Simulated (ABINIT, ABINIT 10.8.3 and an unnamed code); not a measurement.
# Do two plane-wave codes agree on KSc2F7 (Cmmm)?

Aim: repeat a many-body step on KSc2F7 (Cmmm) in a second program.

Program: ABINIT 10.8.3 and the unnamed code. Level of theory: PBEsol and many-body steps on it, plane waves. Results are calculated unless marked as measured.

**1. Starting point**

It takes space group Cmmm (No. 65, orthorhombic). Conventional cell: a = 6.544 Å, b = 10.590 Å, c = 4.048 Å, α = 90.00°, β = 90.00°, γ = 90.00°. Nearest to K lie 10 F at 2.82 to 3.14 Å. Nearest to Sc lie 7 F at 2.03 to 2.12 Å. Nearest to F lie 2 Sc at 2.03 Å and 1 K at 3.14 Å. F has 2 Sc at 2.10 to 2.12 Å and 2 K at 2.82 Å nearest. Nearest to F lie 2 Sc at 2.05 Å. Farther neighbours and most contacts between anions are not listed.

The cell and positions are those that the Materials Project relaxed with its own functionals (PBE, PBE+U or r2SCAN), kept fixed.

**2. Empty states on the mesh, 2×2×4 mesh, 392 bands**

This step: ABINIT 10.8.3; DFT, PBEsol, plane waves, norm-conserving pseudopotentials.

The sums over transitions need many empty states on a uniform mesh; this step solves for them.

run.abi reads:

```
acell 3*1.0 Angstrom
rprim 
  3.272067975100 -5.294810533200 0.000000000000
  3.272067975100 5.294810533200 0.000000000000
  0.000000000000 0.000000000000 4.048344840000
ntypat 3
znucl 19 21 9
natom 10
typat 1 2 2 3 3 3 3 3 3 3
xred 
  0.000000000000 0.000000000000 0.000000000000
  0.306578570000 0.693421430000 0.500000000000
  0.693421430000 0.306578570000 0.500000000000
  0.296803150000 0.703196850000 0.000000000000
  0.703196850000 0.296803150000 0.000000000000
  0.333230630000 0.045284620000 0.500000000000
  0.666769370000 0.954715380000 0.500000000000
  0.045284620000 0.333230630000 0.500000000000
  0.954715380000 0.666769370000 0.500000000000
  0.500000000000 0.500000000000 0.500000000000
pp_dirpath "pseudos"
pseudos "K.upf, Sc.upf, F.upf"
ecut 36
ngkpt 2 2 4
nshiftk 1
shiftk 0 0 0
kptopt 1
chksymbreak 0
iscf -2
irdden 1
istwfk *1
nband 392
nbdbuf 34
tolwfr 1e-09
nstep 60
prtvol 0
indata_prefix "in"
outdata_prefix "out"
tmpdata_prefix "tmp"
```

On the command line:

```
> OMP_NUM_THREADS=1 mpirun -n 4 abinit run.abi > log
```

Numbers of over 12 decimals in the logs are rounded to 6 here.

The program printed:

```text
.Version 10.8.3 of ABINIT. v10.8.2 released Aug 2026.

 Symmetries : space group Cm m m (# 65); Bravais oC (1-face-center ortho.)
[... echo of the input left out ...]
== DATASET  1 ==================================================================
-   mpi_nproc: 4, omp_nthreads: 1 (-1 if OMP is not activated)

--- !DatasetInfo
iteration_state: {dtset: 1, }
dimensions: {natom: 10, nkpt: 9, mband: 392, nsppol: 1, nspinor: 1, nspden: 1, mpw: 9820, }
cutoff_energies: {ecut:  36.0, pawecutdg:  -1.0, }
[...]
3.66718    3.67459    3.68208    3.68391    3.69178    3.70275    3.71090    3.71373
   3.71670    3.71953    3.72342    3.72498    3.73156    3.73683    3.74295    3.74933
 prteigrs : prtvol=0 or 1, do not print more k-points.

== END DATASET(S) ==============================================================
================================================================================

 -outvars: echo values of variables after computation  --------
            nband         392
             nkpt           9
          spgroup          65
 [... the other variables as echoed above ...]

 Calculation completed.
```

The job ended after 14 min (4 MPI ranks of Arm Neoverse V1, shared host; peak memory 0.95 GiB; 56 min of CPU time).

Numbers from this step:

| Property | Result |
| --- | --- |
| gap | 5.867 eV |
| k of the valence top | 0, 0, 0 |
| k of the conduction bottom | 0.5, 0.5, 0 |
| least direct gap | 5.892 eV |
| k points computed | 9 |
| lowest point of the top converged band, above the valence top | 95.3966 eV |

On this mesh the gap is 5.867 eV.

The density comes from a self-consistent run that is not shown.

**3. Screening, 2×2×4 mesh, 169 bands, screening to 141.5 eV**

The RPA dielectric matrix is built and inverted for each q.

This step: RPA screening on PBEsol, plane waves, norm-conserving pseudopotentials.

run.abi: that of step 2 with these lines changed.

```diff
@@ -28,10 +28,11 @@
 chksymbreak 0
-iscf -2
-irdden 1
 istwfk *1
-nband 392
-nbdbuf 34
-tolwfr 1e-09
-nstep 60
-prtvol 0
+occopt 1
+irdwfk 1
+optdriver 3
+nband 169
+ecuteps 5.2
+inclvkb 2
+awtr 1
+symchi 1
 indata_prefix "in"
```

The program printed:

```text
.Version 10.8.3 of ABINIT. v10.8.2 released Aug 2026.

 Symmetries : space group Cm m m (# 65); Bravais oC (1-face-center ortho.)
[... echo of the input left out ...]
== DATASET  1 ==================================================================
-   mpi_nproc: 4, omp_nthreads: 1 (-1 if OMP is not activated)

--- !DatasetInfo
iteration_state: {dtset: 1, }
dimensions: {natom: 10, nkpt: 9, mband: 169, nsppol: 1, nspinor: 1, nspden: 1, mpw: 9820, }
cutoff_energies: {ecut:  36.0, pawecutdg:  -1.0, }
electrons: {nelect:   8.00000000E+01, charge:   0.00000000E+00, occopt:   1.00000000E+00, tsmear:   1.00000000E-02, }

 SCREENING: Calculation of the susceptibility and dielectric matrices

 Based on a program developped by R.W. Godby, V. Olevano, G. Onida, and L. Reining.
 Incorporated in ABINIT by V. Olevano, G.-M. Rignanese, and M. Torrent.
.Using double precision arithmetic ; gwpc =  8

[... cell and pseudopotentials left out ...]
--------------------------------------------------------------------------------

 ==== K-mesh for the wavefunctions ====
 Number of points in the irreducible wedge :     9
[... list of points left out ...]
 Together with  8 symmetry operations and time-reversal symmetry
 yields    16 points in the full Brillouin Zone.

 ==== Q-mesh for the screening function ====
 Number of points in the irreducible wedge :     9
[... list of points left out ...]
 Together with  8 symmetry operations and time-reversal symmetry
 yields    16 points in the full Brillouin Zone.

 setmesh: FFT mesh size selected  =    40x   40x   30
          total number of points  =        48000

 vcoul_init : cutoff-mode = AUXILIARY_FUNCTION
 q-points for optical limit:   1
     1)      0.000010    0.000020    0.000030

- screening: taking advantage of time-reversal symmetry
- Maximum band index for partially occupied states nbvw = 40
- Remaining bands to be divided among processors   nbcw = 129
- Number of bands treated by each node ~32

 Number of electrons calculated from density =   80.0000; Expected =   80.0000
 average of density, n =  0.084511
 r_s =    1.4136
 omega_plasma =   28.0422 [eV]

 calculating chi0 at frequencies [eV] :
  1    0.000000E+00    0.000000E+00
  2    0.000000E+00    2.804221E+01

--------------------------------------------------------------------------------
  q-point number  1        q = ( 0.000000, 0.000000, 0.000000) [r.l.u.]
--------------------------------------------------------------------------------
[... chi0 elements left out ...]
 For q-point:  0.000010 0.000020 0.000030
  dielectric constant =   2.3165
  dielectric constant without local fields =   2.4839

  Average fulfillment of the sum rule on Im[epsilon] for q-point    1 :     45.79  [%]
[... wings left out ...]
  q-point number  2        q = ( 0.500000, 0.000000, 0.000000) [r.l.u.]
--------------------------------------------------------------------------------
[... chi0 elements left out ...]
  Average fulfillment of the sum rule on Im[epsilon] for q-point    2 :     51.85  [%]

 [... 7 further q-points ...]
```

The job ended after 5.1 min (4 MPI ranks; peak memory 3 GiB).

This step gave:

| Item | Value |
| --- | --- |
| ε∞ with local fields, on this mesh, along the program's q direction | 2.317 |
| the same without local fields | 2.484 |
| plasma frequency | 28.04 eV |
| plane waves in the screening matrix | 531 |

Local fields lower ε∞ by 7 %. On a Γ-centred mesh this coarse the value itself is usually too large, while a short band sum pulls it down.

**4. ABINIT, norm-conserving, Godby-Needs plasmon pole**

The self-energy is evaluated for the states that the input lists, and the levels follow from it, in one-shot runs by the linearised quasiparticle equation.

This step: G0W0 on PBEsol, plane waves, norm-conserving pseudopotentials.

run.abi: that of step 3 with these lines changed.

```diff
@@ -31,8 +31,17 @@
 irdwfk 1
-optdriver 3
+optdriver 4
 nband 169
+gwcalctyp 0
+ecutsigx 36
+symsigma 1
+nkptgw 2
+kptgw 
+  0.0000000000 0.0000000000 0.0000000000
+  0.5000000000 0.5000000000 0.0000000000
+bdgw 
+  39 42
+  39 42
 ecuteps 5.2
-inclvkb 2
-awtr 1
-symchi 1
+irdscr 1
+ppmodel 1
 indata_prefix "in"
```

The program printed:

```text
.Version 10.8.3 of ABINIT. v10.8.2 released Aug 2026.

 Symmetries : space group Cm m m (# 65); Bravais oC (1-face-center ortho.)
[... echo of the input left out ...]
== DATASET  1 ==================================================================
-   mpi_nproc: 4, omp_nthreads: 1 (-1 if OMP is not activated)

--- !DatasetInfo
iteration_state: {dtset: 1, }
dimensions: {natom: 10, nkpt: 9, mband: 169, nsppol: 1, nspinor: 1, nspden: 1, mpw: 9820, }
cutoff_energies: {ecut:  36.0, pawecutdg:  -1.0, }
electrons: {nelect:   8.00000000E+01, charge:   0.00000000E+00, occopt:   1.00000000E+00, tsmear:   1.00000000E-02, }

 SIGMA: Calculation of the GW corrections

 Based on a program developped by R.W. Godby, V. Olevano, G. Onida, and L. Reining.
 Incorporated in ABINIT by V. Olevano, G.-M. Rignanese, and M. Torrent.
.Using double precision arithmetic ; gwpc =  8

[... cell and pseudopotentials left out ...]
--------------------------------------------------------------------------------

 ==== K-mesh for the wavefunctions ====
 Number of points in the irreducible wedge :     9
[... list of points left out ...]
 Together with  8 symmetry operations and time-reversal symmetry
 yields    16 points in the full Brillouin Zone.

 ==== Q-mesh for screening function ====
 Number of points in the irreducible wedge :     9
[... list of points left out ...]
 Together with  8 symmetry operations and time-reversal symmetry
 yields    16 points in the full Brillouin Zone.

 vcoul_init : cutoff-mode = AUXILIARY_FUNCTION
 q-points for optical limit:   1
     1)      0.000010    0.000020    0.000030
 setmesh: FFT mesh size selected  =    60x   60x   45
          total number of points  =       162000

 Number of electrons calculated from density =   80.0000; Expected =   80.0000
 average of density, n =  0.084511
 r_s =    1.4136
 omega_plasma =   28.0422 [eV]

 === KS Band Gaps ===
  >>>> For spin  1
   Minimum direct gap =   5.8924 [eV], located at k-point      :   0.5000  0.5000  0.0000
   Fundamental gap    =   5.8668 [eV], Top of valence bands at :   0.0000  0.0000  0.0000
                                       Bottom of conduction at :   0.5000  0.5000  0.0000
 SIGMA fundamental parameters:
 PLASMON POLE MODEL  1
 number of plane-waves for SigmaX                 9727
 number of plane-waves for SigmaC and W            531
 number of plane-waves for wavefunctions          9727
 number of bands                                   169
 number of independent spin polarizations            1
 number of spinorial components                      1
 number of k-points in IBZ                           9
 number of q-points in IBZ                           9
 number of symmetry operations                       8
 number of k-points in BZ                           16
 number of q-points in BZ                           16
 number of frequencies for dSigma/dE                 9
 frequency step for dSigma/dE [eV]                0.25
 number of omega for Sigma on real axis              0
 max omega for Sigma on real axis  [eV]           0.00
 zcut for avoiding poles [eV]                     0.10

 EPSILON^-1 parameters (SCR file):
 dimension of the eps^-1 matrix on file            531
 dimension of the eps^-1 matrix used               531
 number of plane-waves for wavefunctions          9727
 number of bands                                   169
 number of q-points in IBZ                           9
 number of frequencies                               2
 number of real frequencies                          1
 number of imag frequencies                          1

 matrix elements of self-energy operator (all in [eV])

 Perturbative Calculation

--- !SelfEnergy_ee
iteration_state: {dtset: 1, }
kpoint     : [   0.000,    0.000,    0.000, ]
spin       : 1
KS_gap     :    6.111
QP_gap     :   11.088
Delta_QP_KS:    4.976
data: !SigmaeeData |
     Band     E0 <VxcDFT>   SigX SigC(E0)      Z dSigC/dE  Sig(E)    E-E0       E
       39   0.120 -22.925 -30.393   5.488   0.805  -0.242 -24.519  -1.594  -1.475
       40   0.209 -23.048 -30.401   5.432   0.804  -0.244 -24.593  -1.545  -1.336
       41   6.320 -17.961  -9.492  -4.347   0.833  -0.201 -14.529   3.432   9.752
       42   6.443 -18.346 -10.054  -4.199   0.830  -0.204 -14.948   3.398   9.841

--- !SelfEnergy_ee
iteration_state: {dtset: 1, }
kpoint     : [   0.500,    0.500,    0.000, ]
spin       : 1
KS_gap     :    5.892
QP_gap     :   10.793
Delta_QP_KS:    4.900
data: !SigmaeeData |
     Band     E0 <VxcDFT>   SigX SigC(E0)      Z dSigC/dE  Sig(E)    E-E0       E
       39   0.162 -22.893 -30.275   5.444   0.805  -0.242 -24.454  -1.561  -1.400
       40   0.183 -22.816 -30.341   5.549   0.802  -0.246 -24.401  -1.585  -1.401
       41   6.076 -17.530  -9.351  -4.216   0.837  -0.195 -14.215   3.316   9.391
       42   6.337 -18.004  -9.503  -4.363   0.832  -0.202 -14.560   3.443   9.781

== END DATASET(S) ==============================================================
================================================================================

 -outvars: echo values of variables after computation  --------
           etotal      0.0000000000E+00
            nband         169
             nkpt           9
          spgroup          65
 [... the other variables as echoed above ...]

 Calculation completed.
```

The job ended after 47 s (4 MPI ranks; peak memory 2.3 GiB; 3.1 min of CPU time).

This step gave:

```
G0W0 gap on the points computed              : 10.73 eV
starting gap on the mesh                     : 5.867 eV
k of the valence top                         : 0, 0, 0
k of the conduction bottom                   : 0.5, 0.5, 0
Z at the valence top                         : 0.804
Z at the conduction bottom                   : 0.837
least direct G0W0 gap on the computed points : 10.79 eV
```

The gap on the mesh goes from 5.87 eV to 10.73 eV, a correction of +4.86 eV.

**5. Screening, 2×2×4 mesh, 169 bands, screening to 141.5 eV**

This step: RPA screening on PBEsol, plane waves, norm-conserving pseudopotentials.

run.abi: that of step 4 with these lines changed.

```diff
@@ -31,17 +31,14 @@
 irdwfk 1
-optdriver 4
+optdriver 3
 nband 169
-gwcalctyp 0
-ecutsigx 36
-symsigma 1
-nkptgw 2
-kptgw 
-  0.0000000000 0.0000000000 0.0000000000
-  0.5000000000 0.5000000000 0.0000000000
-bdgw 
-  39 42
-  39 42
 ecuteps 5.2
-irdscr 1
-ppmodel 1
+inclvkb 2
+awtr 1
+symchi 1
+gwcalctyp 2
+nfreqre 16
+freqremax 40 eV
+nfreqim 8
+spmeth 1
+nomegasf 120
 indata_prefix "in"
```

The program printed:

```text
.Version 10.8.3 of ABINIT. v10.8.2 released Aug 2026.

 Symmetries : space group Cm m m (# 65); Bravais oC (1-face-center ortho.)
[... echo of the input left out ...]
== DATASET  1 ==================================================================
-   mpi_nproc: 4, omp_nthreads: 1 (-1 if OMP is not activated)

--- !DatasetInfo
iteration_state: {dtset: 1, }
dimensions: {natom: 10, nkpt: 9, mband: 169, nsppol: 1, nspinor: 1, nspden: 1, mpw: 9820, }
cutoff_energies: {ecut:  36.0, pawecutdg:  -1.0, }
electrons: {nelect:   8.00000000E+01, charge:   0.00000000E+00, occopt:   1.00000000E+00, tsmear:   1.00000000E-02, }

 SCREENING: Calculation of the susceptibility and dielectric matrices

 Based on a program developped by R.W. Godby, V. Olevano, G. Onida, and L. Reining.
 Incorporated in ABINIT by V. Olevano, G.-M. Rignanese, and M. Torrent.
.Using double precision arithmetic ; gwpc =  8

[... cell and pseudopotentials left out ...]
--------------------------------------------------------------------------------

 ==== K-mesh for the wavefunctions ====
 Number of points in the irreducible wedge :     9
[... list of points left out ...]
 Together with  8 symmetry operations and time-reversal symmetry
 yields    16 points in the full Brillouin Zone.

 ==== Q-mesh for the screening function ====
 Number of points in the irreducible wedge :     9
[... list of points left out ...]
 Together with  8 symmetry operations and time-reversal symmetry
 yields    16 points in the full Brillouin Zone.

 setmesh: FFT mesh size selected  =    40x   40x   30
          total number of points  =        48000

 vcoul_init : cutoff-mode = AUXILIARY_FUNCTION
 q-points for optical limit:   1
     1)      0.000010    0.000020    0.000030

- screening: taking advantage of time-reversal symmetry
- Maximum band index for partially occupied states nbvw = 40
- Remaining bands to be divided among processors   nbcw = 129
- Number of bands treated by each node ~32

 Number of electrons calculated from density =   80.0000; Expected =   80.0000
 average of density, n =  0.084511
 r_s =    1.4136
 omega_plasma =   28.0422 [eV]

 calculating chi0 at frequencies [eV] :
  1    0.000000E+00    0.000000E+00
  2    2.666667E+00    0.000000E+00
  3    5.333333E+00    0.000000E+00
[...]
23    0.000000E+00    7.141862E+01
 24    0.000000E+00    1.005582E+02

--------------------------------------------------------------------------------
  q-point number  1        q = ( 0.000000, 0.000000, 0.000000) [r.l.u.]
--------------------------------------------------------------------------------
[... chi0 elements left out ...]
  [... further frequencies ...]

 No. of calculated frequencies >  15, stop printing
 For q-point:  0.000010 0.000020 0.000030
  dielectric constant =   2.3188
  dielectric constant without local fields =   2.4864

  Average fulfillment of the sum rule on Im[epsilon] for q-point    1 :     45.79  [%]
[... wings left out ...]
  q-point number  2        q = ( 0.500000, 0.000000, 0.000000) [r.l.u.]
--------------------------------------------------------------------------------
[... chi0 elements left out ...]
  [... further frequencies ...]

 No. of calculated frequencies >  15, stop printing
  Average fulfillment of the sum rule on Im[epsilon] for q-point    2 :     51.85  [%]

 [... 7 further q-points ...]
```

Wall time 7.6 min (4 MPI ranks); peak memory 4.7 GiB.

This step gave:

```yaml
eps_infinity_with_local_fields_on_this_mesh_along_the_program_s_q_direction: 2.319
the_same_without_local_fields: 2.486
plasma_frequency: 28.04 eV
plane_waves_in_the_screening_matrix: 531
```

(Continued in part 2 of 3.)

[Paths, hosts, dates, memory and timing lines, banners, echoed tables and standing remarks are left out of the program output.]

[Logs are printed without paths, hosts, clocks, repeated set-up lines and the standing remarks that a program may print on its own settings, such as how far it seeks lower states.]

[Runs of the session that timed out or met a known fault of the program may be left out.]

[Hosts, paths, dates, database ids (printed as entryN), source tags and the programs' standing remarks are cut or masked in the printed files.]

[G0W0 gaps are taken among the corrected bands and points alone; a level outside them can change the order at an edge.]

[Where the unnamed code stands beside ABINIT at settings called matched, ABINIT's density can come from a denser mesh and the files from another edition; pairs whose starting gaps differed by over 0.03 eV were left out, so agreement reads better than it is.]
